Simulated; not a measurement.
# Collinear magnetic orders of LaFe2Ge2, part 2 of 2

Wanted: the moments of LaFe2Ge2 and the energy of each order that was tried.

Plane-wave spin-polarised DFT; first run at PBEsol; each input names its own settings.

So far, largest site moment (μB): step 2 (start 1: ferro ++) 2.33; step 3 (start 2: antiferro +−) 2.01; step 4 (start 3: antiferro q=(1/2,1/2,1/2) +−−+) 2.14.

In doubt: couplings from runs with rigid moments are approximate, which bears on exchange couplings and what follows from them.

## Step 5: Order 4, typed as antiferro q=(0,0,1/2) +−−+

Level of this step: PBEsol; plane-wave spin-polarised DFT, collinear, default PAW files, self-consistent single point.

A self-consistent run from these starting moments shows which magnetic state they lead to.

The cell is doubled to 10 atoms to hold this order.

This run holds the same structure in another cell (a 12.385 → 6.192 Å, b 10.958 → 6.192 Å, c 4.081 → 12.385 Å, α 90.0 → 141.5°, β 70.8 → 141.5°, γ 27.8 → 55.6°).

The input, input.yaml:

```yaml
crystal:
  lattice:
    - [-2.0405867247, 2.0405867247, 5.4789382642]
    - [2.0405867247, -2.0405867247, 5.4789382642]
    - [4.0811734494, 4.0811734494, -10.9578765284]
  atoms:
    - { symbol: La, position: [0.0, 0.0, 0.0] }
    - { symbol: La, position: [0.0, 0.0, 0.5] }
    - { symbol: Fe, position: [0.75, 0.25, 0.25], spin: 2.8 }
    - { symbol: Fe, position: [0.75, 0.25, 0.75], spin: -2.8 }
    - { symbol: Fe, position: [0.25, 0.75, 0.25], spin: -2.8 }
    - { symbol: Fe, position: [0.25, 0.75, 0.75], spin: 2.8 }
    - { symbol: Ge, position: [0.62101412, 0.62101412, 0.0] }
    - { symbol: Ge, position: [0.62101412, 0.62101412, 0.5] }
    - { symbol: Ge, position: [0.37898588, 0.37898588, 0.0] }
    - { symbol: Ge, position: [0.37898588, 0.37898588, 0.5] }
magnetization:
  spin_polarized: true
kpoints:
  mp_grid: { grid: [14, 14, 7] }
hamiltonian:
  xc: pbesol
scf:
  occupations: { method: fermi_dirac, width: 0.1 }
  lower_state_search: "off"
checkpoint:
  write: ground.run
  compress: false
  write_wavefunctions: false
  write_every: 100000
```

On the command line:

```console
dft run input.yaml --threads 4 --pin off --max-ram 8192MiB --backend cpu --events-out ev --progress --plain --runs-dir out
```

Numbers of over 12 decimals in the logs are rounded to 6 here.

The log of the run:

```text
[...]
Crystal: 10 atoms, lattice volume = 182.514 Å³
Basis set: ecut = 420 eV, 3601 PW (Γ), FFT grids on a1+a2+a3, a2, −a1+a2
Bands: 92, of which v1, the nominal top of the filled ones, is band 71 counted from 1 (70 counted from 0)
Symmetry: 8 space group operations
[...]
k-points: 228 of 1372
[...]
Starting moments: Σ|m| = 11.2 μB on 4 of 10 sites
[...]
Free energy (F): -47136.319469 eV
[...]
Internal energy: -47136.017622 eV  (E = F + TS)
E sigma→0 (E₀):  -47136.168545 eV
Entropy (-TS):   -0.301847 eV (-30.185 meV/atom)
Fermi energy:    13.315255 eV
[...]
[key lines of the parts left out:]
SCF converged after 17 iterations
Magnetization: 0.0000 μB (71.0000 up, 71.0000 down)
```

Run time: 2 min. Hardware: 4 threads of Arm Neoverse V1, shared host; peak memory 3.8 GiB.

The run ends antiferromagnetic, with moments up to 2.13 μB, 0.915 meV an atom below the first run in free energy.

## Step 6: Start 5: antiferro q=(1/2,1/2,1/2) +−+−

A self-consistent run from these starting moments shows which magnetic state they lead to.

This order needs a doubled cell of 10 atoms.

input.yaml, the sections that differ from step 5:

```yaml
crystal:
  lattice:
    - [-4.0811734494, 4.0811734494, 10.9578765284]
    - [0.0, 0.0, 10.9578765284]
    - [0.0, 4.0811734494, 0.0]
  atoms:
    - { symbol: La, position: [0.0, 0.0, 0.0] }
    - { symbol: La, position: [0.5, 0.0, 0.0] }
    - { symbol: Fe, position: [0.0, 0.25, 0.5], spin: 2.8 }
    - { symbol: Fe, position: [0.5, 0.25, 0.5], spin: -2.8 }
    - { symbol: Fe, position: [0.5, 0.75, 0.5], spin: 2.8 }
    - { symbol: Fe, position: [0.0, 0.75, 0.5], spin: -2.8 }
    - { symbol: Ge, position: [0.0, 0.62101412, 0.0] }
    - { symbol: Ge, position: [0.5, 0.62101412, 0.0] }
    - { symbol: Ge, position: [0.0, 0.37898588, 0.0] }
    - { symbol: Ge, position: [0.5, 0.37898588, 0.0] }
kpoints:
  mp_grid: { grid: [7, 14, 14] }
# magnetization, hamiltonian, scf, checkpoint: as in step 5
```

The log of the run:

```text
[...]
Crystal: 10 atoms, lattice volume = 182.514 Å³
Basis set: ecut = 420 eV, 3589 PW (Γ)
Bands: 92, of which v1, the nominal top of the filled ones, is band 71 counted from 1 (70 counted from 0)
Symmetry: 16 space group operations
[...]
k-points: 144 of 1372
[...]
Starting moments: Σ|m| = 11.2 μB on 4 of 10 sites
[...]
Free energy (F): -47136.284257 eV
[...]
Internal energy: -47135.989459 eV  (E = F + TS)
E sigma→0 (E₀):  -47136.136858 eV
Entropy (-TS):   -0.294798 eV (-29.480 meV/atom)
Fermi energy:    13.432163 eV
[...]
[key lines of the parts left out:]
SCF converged after 17 iterations
Magnetization: 0.0000 μB (71.0000 up, 71.0000 down)
```

It took 85 s on 4 threads; peak memory 2.8 GiB.

The run ends antiferromagnetic, with moments up to 2.26 μB, 2.61 meV an atom above the first run in free energy.

## Step 7: The states side by side

Lowest of the starts tried; no proof of the ground state. Ranking, by row:

| typed order | final state | order kept | energy over the lowest (meV an atom) | energy (meV a magnetic atom) | largest moment (μB) | net moment (μB a cell) | atoms |
| --- | --- | --- | --- | --- | --- | --- | --- |
| antiferro q=(0,0,1/2) +--+ | antiferromagnetic | yes | 0 | 0 | 2.132 | 0 | 10 |
| ferro ++ | ferromagnetic | yes | 0.915 | 2.288 | 2.332 | 4.61 | 5 |
| antiferro q=(1/2,1/2,1/2) +-+- | antiferromagnetic | yes | 3.521 | 8.803 | 2.263 | 0 | 10 |
| antiferro q=(1/2,1/2,1/2) +--+ | antiferromagnetic | yes | 6.089 | 15.22 | 2.136 | 0 | 10 |
| antiferro +- | antiferromagnetic | yes | 25.46 | 63.66 | 2.009 | 0 | 5 |

## Step 8: Check by the couplings

Couplings from a run on the lowest state (rigid moments), the nearest shells, then any above a tenth of the largest J:

| pair | distance (Å) | mean J (meV) | range within the shell (meV) |
| --- | --- | --- | --- |
| Fe–Fe | 2.89 | 2.99 | 12 |
| Fe–Fe | 4.08 | -1.17 | 0 |
| Fe–Fe | 5.48 | 2.99 | 0 |
| Fe–Fe | 5.77 | -3.24 | 1.6 |
| Fe–Fe | 6.19 | -1.88 | 0.61 |
| Fe–Fe | 6.45 | -0.153 | 0.30 |
| Fe–Fe | 6.83 | 0.976 | 1.3 |
| Fe–Fe | 7.96 | 0.172 | 0.27 |

With E = −Σ J e·e over ordered pairs, summed pair by pair out to 10.25 Å, the orders cost (meV a magnetic atom):

| typed order | self-consistent | from the couplings |
| --- | --- | --- |
| antiferro q=(0,0,1/2) +--+ | 0.0 | 0.0 |
| ferro ++ | 2.3 | 26.6 |
| antiferro q=(1/2,1/2,1/2) +-+- | 8.8 | 21.2 |
| antiferro q=(1/2,1/2,1/2) +--+ | 15.2 | 13.9 |
| antiferro +- | 63.7 | 77.5 |

## Step 9: What came out

```yaml
lowest_state_found: antiferromagnetic (typed antiferro q=(0,0,1/2) +−−+)
largest_site_moment_in_that_state: 2.13 μB
net_moment_a_cell_in_that_state: 0 μB
next_state: ferromagnetic, 2.29 meV a magnetic atom higher
```

What this shows: Of the runs that finished, the antiferromagnetic state from the start «antiferro q=(0,0,1/2) +−−+» lies lowest, with moments up to 2.13 μB, 2.3 meV a magnetic atom below the next, a ferromagnetic state. A coupling run on the lowest state with moments reads a negative rotation (-24 meV a cell at q = (0.29, -0.36, 0.43) of its cell, a point of a coarse mesh), so another order, collinear or not, may lie lower; for orders in the ranking the self-consistent energies outweigh this reading. The couplings rank the orders otherwise than the self-consistent runs; why was not tested. These are free energies at a smearing of 0.1 eV; extrapolated to zero width the step to the next state is 0.953 meV a magnetic atom.

To bear in mind: Only free energies at a smearing of 0.1 eV are compared; with states at the Fermi level the differences shift at zero width. Only 5 distinct collinear end states were compared; further patterns, canted and longer-period orders are not in the ranking. The cell is a computed entry of a database, at its computed volume; whether it is the phase that this substance takes at low temperature was not checked, so the results belong to this structure alone. The program's own search for lower states was off in the run that this rests on.

[Logs and program files are shortened in this print: banners, set-up blocks, solver, clock and traceback lines can be left out without a mark of their own.]

[Logs are printed without paths, hosts, clocks, repeated set-up lines and the standing remarks that a program may print on its own settings, such as how far it seeks lower states.]

[Hosts, paths, dates, database ids (printed as entryN), source tags and the programs' standing remarks are cut or masked in the printed files.]

[Where a cell is said to come from a database of computed structures, the database is the Materials Project.]
